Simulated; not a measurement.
# LiTaF6 (R-3): V_Li, q = +1

One charge state (+1) of a vacancy in LiTaF6 (R-3), run in a cell of 64 host atoms with 1 Li taken out.

Main program and level: unnamed code; plane-wave PAW DFT, PBEsol and r2SCAN; relaxation and single points of a defect supercell at fixed charge in a uniform background.

This is a report of a sequence of runs, with most program output left out.

### Step 1. The starting structure

The cell holds 63 atoms: 7 Li, 8 Ta and 48 F. Cell: a = 11.134 Å, b = 11.134 Å, c = 11.134 Å, α = 60.0°, β = 60.0°, γ = 60.0°. It derives from LiTaF6 (space group R-3). Nearest the centre at fractional (0.250, 0.750, 0.750): F30 at 2.03 Å, F31 at 2.03 Å, F28 at 2.03 Å, F29 at 2.03 Å, F26 at 2.03 Å, F27 at 2.03 Å, Ta49 at 3.94 Å, Ta2 at 3.94 Å. The cell carries charge +1.

Structure file:

```xyz
63
Lattice="5.5634 3.2120 9.0934 -5.5634 3.2120 9.0934 0.0000 -6.4240 9.0934" Properties=species:S:1:pos:R:3 pbc="T T T"
Li    0.0000    0.0000    6.8200
Ta    0.0000    0.0000    0.0000
F     1.4170   -0.8578    7.9924
F    -1.4514   -0.7983    7.9924
F     0.0343    1.6561    7.9924
F    -1.4170    0.8578    5.6477
F     1.4514    0.7983    5.6477
F    -0.0343   -1.6561    5.6477
Li    0.0000   -3.2120   11.3667
Ta    0.0000   -3.2120    4.5467
F     1.4170   -4.0698   12.5391
F    -1.4514   -4.0103   12.5391
F     0.0343   -1.5559   12.5391
F    -1.4170   -2.3542   10.1944
F     1.4514   -2.4137   10.1944
F    -0.0343   -4.8681   10.1944
Li   -2.7817    1.6060   11.3667
Ta   -2.7817    1.6060    4.5467
F    -1.3646    0.7482   12.5391
F    -4.2331    0.8077   12.5391
F    -2.7474    3.2621   12.5391
F    -4.1987    2.4638   10.1944
F    -1.3303    2.4043   10.1944
F    -2.8160   -0.0501   10.1944
Ta   -2.7817   -1.6060    9.0934
F    -1.3646   -2.4638   17.0858
F    -4.2331   -2.4043   17.0858
F    -2.7474    0.0501   17.0858
F    -4.1987   -0.7482   14.7411
F    -1.3303   -0.8077   14.7411
F    -2.8160   -3.2621   14.7411
Li    2.7817    1.6060   11.3667
Ta    2.7817    1.6060    4.5467
F     4.1987    0.7482   12.5391
F     1.3303    0.8077   12.5391
F     2.8160    3.2621   12.5391
F     1.3646    2.4638   10.1944
F     4.2331    2.4043   10.1944
F     2.7474   -0.0501   10.1944
Li    2.7817   -1.6060   15.9134
Ta    2.7817   -1.6060    9.0934
F     4.1987   -2.4638   17.0858
F     1.3303   -2.4043   17.0858
F     2.8160    0.0501   17.0858
F     1.3646   -0.7482   14.7411
F     4.2331   -0.8077   14.7411
F     2.7474   -3.2621   14.7411
Li    0.0000    3.2120   15.9134
Ta    0.0000    3.2120    9.0934
F     1.4170    2.3542   17.0858
F    -1.4514    2.4137   17.0858
F     0.0343    4.8681   17.0858
F    -1.4170    4.0698   14.7411
F     1.4514    4.0103   14.7411
F    -0.0343    1.5559   14.7411
Li    0.0000    0.0000   20.4601
Ta    0.0000    0.0000   13.6401
F     1.4170   -0.8578   21.6325
F    -1.4514   -0.7983   21.6325
F     0.0343    1.6561   21.6325
F    -1.4170    0.8578   19.2878
F     1.4514    0.7983   19.2878
F    -0.0343   -1.6561   19.2878
```

Known beforehand: the electronic dielectric constant, 2.05, and the static one, 6.02, computed on the host (DFPT, PBEsol).

The cell's shortest repeat is 11.1 Å.

### Step 2. Relaxation, PBEsol

Random displacements of about 0.05 Å break the site symmetry at the start, so that the relaxation can reach a distorted minimum if there is one. Forces are taken at the zone centre alone. The cell holds 1 electron fewer than the neutral one, with a uniform background that keeps it neutral on the whole.

A first try with fixed occupations did not converge (100 cycles in all, 37 s). This run has a Fermi–Dirac width of 0.01 eV.

Input file qp1.relax_smeared/input.yaml:

```yaml
crystal:
  lattice:
    - [2.78168807, 1.60600837, 4.54669953]
    - [-2.78168807, 1.60600837, 4.54669953]
    - [0.0, -3.21201669, 4.54669955]
  atoms:
    - { symbol: Li, position: [0.5, 0.5, 0.5] }
    - { symbol: Ta, position: [0.0, 0.0, 0.0] }
    - { symbol: F, position: [0.75164076, 0.24222292, 0.76398312] }
    - { symbol: F, position: [0.24222292, 0.76398312, 0.75164076] }
    - { symbol: F, position: [0.76398312, 0.75164076, 0.24222292] }
    - { symbol: F, position: [0.24835924, 0.75777708, 0.23601688] }
    - { symbol: F, position: [0.75777708, 0.23601688, 0.24835924] }
    - { symbol: F, position: [0.23601688, 0.24835924, 0.75777708] }
  supercell: [2, 2, 2]
  defects: [{ vacancy: 24 }]
total_charge: 1
basis:
  ecutwfc: 420
  xc_grid: 2
hamiltonian:
  xc: pbesol
kpoints:
  mp_grid: { grid: [1, 1, 1] }
scf:
  occupations: { method: fermi_dirac, width: 0.01 }
  max_iter: 100
output:
  forces: true
  charged_corrections: { epsilon: 2.05, static_epsilon: 6.02 }
relax:
  f_tol: 0.02
  max_steps: 80
  random_displacement: { amplitude: 0.05, seed: 4430 }
checkpoint:
  write: "../qp1.relax_smeared.run"
  compress: false
  write_wavefunctions: true
  write_every: 100000
```

The run is started by

```
$ dft run input.yaml --threads 4 --pin off --max-ram 6594MiB --backend cpu --events-out ev --progress --plain --runs-dir out
```

Elapsed: 92 s, on 4 threads of Arm Neoverse V2, shared host; peak memory 1.2 GiB.

Relaxation path:

| step | energy less that of the first step (eV) | largest force component (eV/Å) |
| --- | --- | --- |
| 1 | 0.0000 | 3.5016 |
| 2 | -0.7716 | 1.5461 |
| 3 | -0.9866 | 0.1582 |
| 4 | -0.9945 | 0.0511 |
| 5 | -0.9958 | 0.0136 |

The atoms that moved most (Å, from the sites as typed, ahead of the random displacement, the mean shift of all atoms taken out):

| atom | dx | dy | dz | length |
| --- | --- | --- | --- | --- |
| F63 | 0.034 | -0.005 | 0.013 | 0.037 |
| F60 | -0.034 | 0.006 | -0.013 | 0.037 |
| F43 | 0.027 | -0.023 | 0.008 | 0.036 |
| F3 | 0.004 | 0.033 | 0.012 | 0.036 |
| F52 | -0.031 | -0.013 | 0.012 | 0.035 |
| F46 | -0.026 | 0.022 | -0.008 | 0.035 |
| F6 | -0.004 | -0.032 | -0.012 | 0.035 |
| F22 | -0.021 | -0.022 | 0.016 | 0.034 |

The largest force component ends at 0.0136 eV/Å, within the tolerance of 0.02 eV/Å. The energy fell by 1.00 eV, counted from the randomly displaced start.

The atoms nearest to the centre after the run:

| atom | distance (Å) |
| --- | --- |
| F28 | 2.048 |
| F30 | 2.050 |
| F29 | 2.050 |
| F26 | 2.052 |
| F27 | 2.052 |
| F31 | 2.054 |
| Ta41 | 3.918 |
| Ta57 | 3.920 |
| Ta10 | 3.920 |
| Ta49 | 3.922 |
| Ta2 | 3.923 |
| Ta18 | 3.924 |

### Step 3. Levels and charges at this geometry

The relaxed structure is kept and the sampling changed to a 2×2×2 shifted mesh. This run also reports how far each state near the gap is spread.

The sampling is now a 2×2×2 shifted mesh.

Input file qp1.point/input.yaml:

```yaml
crystal:
  checkpoint: "../qp1.relax_smeared.run"
  host: checkpoint
total_charge: 1
basis:
  ecutwfc: 420
  xc_grid: 2
hamiltonian:
  xc: pbesol
kpoints:
  mp_grid: { grid: [2, 2, 2], shift: [0.5, 0.5, 0.5] }
scf:
  occupations: { method: fermi_dirac, width: 0.01 }
  max_iter: 100
output:
  forces: true
  eigenvalues: true
  charged_corrections:
    epsilon: 2.05
    static_epsilon: 6.02
    defect_position: [0.25, 0.75, 0.75]
  eigenstates: { localisation: true }
  populations: true
  band_densities: [{ bands: [v1, v1] }, { bands: [c1, c1] }]
  write_density: true
  write_potential: true
  volumetric_format: npy
checkpoint:
  read: "../qp1.relax_smeared.run"
  write: "../qp1.point.run"
  compress: false
  write_wavefunctions: false
  write_every: 100000
```

It took 95 s on 4 threads; peak memory 4.7 GiB; 6.2 min of CPU time.

Under PBEsol at a 2×2×2 shifted mesh the largest force component on this structure is 0.02 eV/Å.

From eigenstates.tsv, first k-point; energies on the run's zero. The participation number counts the atoms that a state is spread over, of 63; bands count from 0.

| spin | band | energy (eV) | occupation | participation | largest share on | share |
| --- | --- | --- | --- | --- | --- | --- |
| both | 225 | -1.213 | 1.80 | 23.9 | F50 | 0.06 |
| both | 226 | -1.213 | 1.80 | 23.7 | F4 | 0.07 |
| both | 227 | -1.210 | 1.74 | 31.4 | F24 | 0.05 |
| both | 228 | -1.191 | 1.01 | 28.9 | F29 | 0.06 |
| both | 229 | -1.191 | 1.01 | 28.9 | F28 | 0.06 |
| both | 230 | -1.186 | 0.74 | 33.9 | F26 | 0.04 |
| both | 231 | 5.209 | 0.00 | 18.6 | Ta33 | 0.10 |
| both | 232 | 5.218 | 0.00 | 14.5 | Ta49 | 0.12 |
| both | 233 | 5.218 | 0.00 | 14.4 | Ta18 | 0.13 |
| both | 234 | 5.222 | 0.00 | 15.5 | Ta10 | 0.10 |
| both | 235 | 5.285 | 0.00 | 15.0 | Ta49 | 0.10 |

Valence electrons by atom (Löwdin), nearest atoms first, with the excess over far atoms of the same element, which can also hold differences between inequivalent host sites (the log counts sites from 0):

| atom | distance from the centre (Å) | electrons | excess |
| --- | --- | --- | --- |
| F28 | 2.05 | 7.318 | -0.101 |
| F30 | 2.05 | 7.318 | -0.101 |
| F29 | 2.05 | 7.318 | -0.101 |
| F26 | 2.05 | 7.318 | -0.101 |
| F27 | 2.05 | 7.318 | -0.101 |
| F31 | 2.05 | 7.318 | -0.101 |
| Ta41 | 3.92 | 10.907 | 0.001 |
| Ta57 | 3.92 | 10.907 | 0.001 |

Electrostatic potential energy in the ac plane at fractional y = 0.750, through the centre, with atoms of Li within 0.45 Å of it. With pseudopotentials it is smooth inside the atoms' cores, unlike the true potential.

Values in eV, 13 rows by 16 columns, each cell a mean:
```
  9   9   9   9   9   8   8   8   8   8   8   8   8   8   8   8
  9   9  10  10   9   9   8   8   8   8   6   6   7   8   8   8
  9   9  10  10  10  10   9   9   8   8   3  -8  -3   6   8   8
  9   9  10  10  10  10   9   9   9   8   6  -4 -11   0   7   8
  8   8   9   9  10  10  10   9   8   8   8   7   4   5   7   8
  8   8   8   9   9   9   9   9   8   8   8   8   8   8   8   8
  8   8   8   8   9   9   8   9   9   8   8   8   8   8   8   8
  8   8   8   8   8   8   8   8   8   8   8   8   8   8   8   8
  8   8   5   0   4   8   8   8   8   8   5   0   4   8   8   8
  8   8   4  -9 -10   3   8   8   8   8   4  -9 -10   3   8   8
  8   8   8   3  -5   1   7   8   8   8   8   3  -5   1   7   8
  8   8   8   8   7   7   8   8   8   8   8   8   7   7   8   8
  8   8   8   9   8   8   8   8   8   8   8   8   8   8   8   9
```
Columns run along a (11.1 Å; values clipped at the 3rd and 97th percentile), rows up along c (11.1 Å). Atoms in or near the plane, at fractional coordinates: Li at (0.25, 0.25), Li at (0.75, 0.25), Li at (0.75, 0.75).

Valence density in the ac plane at fractional y = 0.750, through the centre, with atoms of Li within 0.45 Å of it. It is the smooth field of the valence electrons, not physical close to the nuclei.

Values in e/Å³, 13 rows by 16 columns, each cell a mean:
```
0.0 0.0 0.1 0.0 0.0 0.0 0.0 0.0 0.0 0.0 0.1 0.0 0.0 0.0 0.0 0.0
0.0 0.1 0.0 0.0 0.0 0.0 0.0 0.0 0.0 0.1 0.1 0.1 0.1 0.1 0.0 0.0
0.0 0.1 0.0 0.0 0.0 0.0 0.0 0.0 0.0 0.1 0.1 1.3 1.0 0.1 0.0 0.0
0.0 0.0 0.0 0.0 0.0 0.0 0.0 0.0 0.0 0.0 0.1 1.1 3.2 0.1 0.1 0.0
0.0 0.0 0.1 0.0 0.0 0.0 0.1 0.1 0.0 0.0 0.1 0.1 0.1 0.1 0.1 0.1
0.0 0.0 0.0 0.0 0.0 0.1 0.0 0.0 0.0 0.0 0.0 0.0 0.0 0.1 0.0 0.0
0.0 0.0 0.0 0.0 0.0 0.0 0.0 0.0 0.0 0.0 0.0 0.0 0.0 0.0 0.0 0.0
0.0 0.0 0.1 0.1 0.0 0.0 0.0 0.0 0.0 0.0 0.1 0.1 0.0 0.0 0.0 0.0
0.0 0.1 0.1 0.2 0.1 0.1 0.0 0.0 0.0 0.1 0.1 0.2 0.1 0.1 0.0 0.0
0.0 0.0 0.1 2.2 3.5 0.1 0.0 0.0 0.0 0.0 0.1 2.2 3.4 0.1 0.0 0.0
0.0 0.0 0.1 0.1 0.7 0.1 0.1 0.1 0.0 0.0 0.1 0.1 0.7 0.1 0.1 0.1
0.0 0.0 0.0 0.0 0.1 0.1 0.1 0.0 0.0 0.0 0.0 0.0 0.1 0.1 0.0 0.0
0.0 0.0 0.0 0.0 0.0 0.0 0.0 0.0 0.0 0.0 0.0 0.0 0.0 0.0 0.0 0.0
```
Columns run along a (11.1 Å), rows up along c (11.1 Å). Atoms in or near the plane, at fractional coordinates: Li at (0.25, 0.25), Li at (0.75, 0.25), Li at (0.75, 0.75).

### Step 4. Single point on the relaxed structure, r2SCAN

r2SCAN on the same structure is run to see how far the result rests on the functional, though not on the errors that semilocal functionals share; the sampling changes too, to the zone centre alone, so differences hold both changes.

The sampling is now the zone centre alone.

Input file qp1.r2scan/input.yaml:

```yaml
crystal:
  checkpoint: "../qp1.relax_smeared.run"
  host: checkpoint
total_charge: 1
basis:
  ecutwfc: 500
  xc_grid: 2
hamiltonian:
  xc: r2scan
kpoints:
  mp_grid: { grid: [1, 1, 1] }
scf:
  occupations: { method: fermi_dirac, width: 0.01 }
  max_iter: 100
output:
  forces: true
  eigenvalues: true
  charged_corrections:
    epsilon: 2.05
    static_epsilon: 6.02
    defect_position: [0.25, 0.75, 0.75]
checkpoint:
  write: "../qp1.r2scan.run"
  compress: false
  write_wavefunctions: false
  write_every: 100000
```

The job ended after 40 s (4 threads; peak memory 1.8 GiB; 2.6 min of CPU time).

Under r2SCAN at the zone centre alone the largest force component on this structure is 0.02 eV/Å. Filled and empty levels lie 0.00 eV apart, against 0.00 eV under PBEsol at the same k-points.

From the caveats of place-levels on the PBEsol run of this state at a 2×2×2 shifted mesh, each cut to its opening words:

- charge +1: how wide its charge is, is not read beside other atoms or cores, and a band state would take no correction

### Step 5. Outcome

```yaml
charge: +1
total_moment: none, the run has no spin polarisation
energy_over_the_lowest_state_of_this_charge_uncorrected: 0.03 eV
energy_gained_in_the_first_finished_relaxation_of_this_state_as_set_up: 1.00 eV, from the randomly displaced start
largest_displacement_from_the_ideal_sites_pbesol: 0.04 Å
atoms_nearest_to_the_centre_pbesol: F 2.05, F 2.05, F 2.05, F 2.05, F 2.05, F 2.05 Å
states_at_the_filling_edge: filled in part
```

What this shows: At charge +1 the cell relaxes by 1.00 eV from its start (a figure that depends in part on that start) in its first finished relaxation; after the last one (PBEsol) atoms stand up to 0.04 Å from the ideal sites. place-levels (PBEsol) holds charge +1 at 2 μB (lowest) and 0 μB (0.03 eV over the lowest), and puts (+1/0) at 0.00 eV (with band filling) above the valence top, with a gap of 6.35 eV. Another run of this charge, with another spin or start, lies 0.03 eV lower under PBEsol at a 2×2×2 shifted mesh, a margin that sampling or further relaxation can turn. The energy fell by 0.996 eV from the randomly displaced start; against the sites as typed, F63 ends farthest off, by 0.04 Å, once the mean shift is taken out. Under PBEsol at a 2×2×2 shifted mesh, some levels at the filling edge are filled in part, under a smearing of 0.01 eV. Fixed occupations did not converge here, and a width of 0.01 eV did. What this leaves open: PBEsol makes the gap too small and tends to spread out bound carriers; spin–orbit coupling, which can matter with heavy atoms, is left out.

[Logs are printed without paths, hosts, clocks, repeated set-up lines and the standing remarks that a program may print on its own settings, such as how far it seeks lower states.]

[Hosts, paths, dates, database ids (printed as entryN), source tags and the programs' standing remarks are cut or masked in the printed files.]

[A defect's name tells the site on which it was built; relaxed atoms can leave that site.]

[For some hosts the program warned that the k-mesh of the response run may be too coarse for force constants and the static dielectric constant; such warnings are not shown here.]
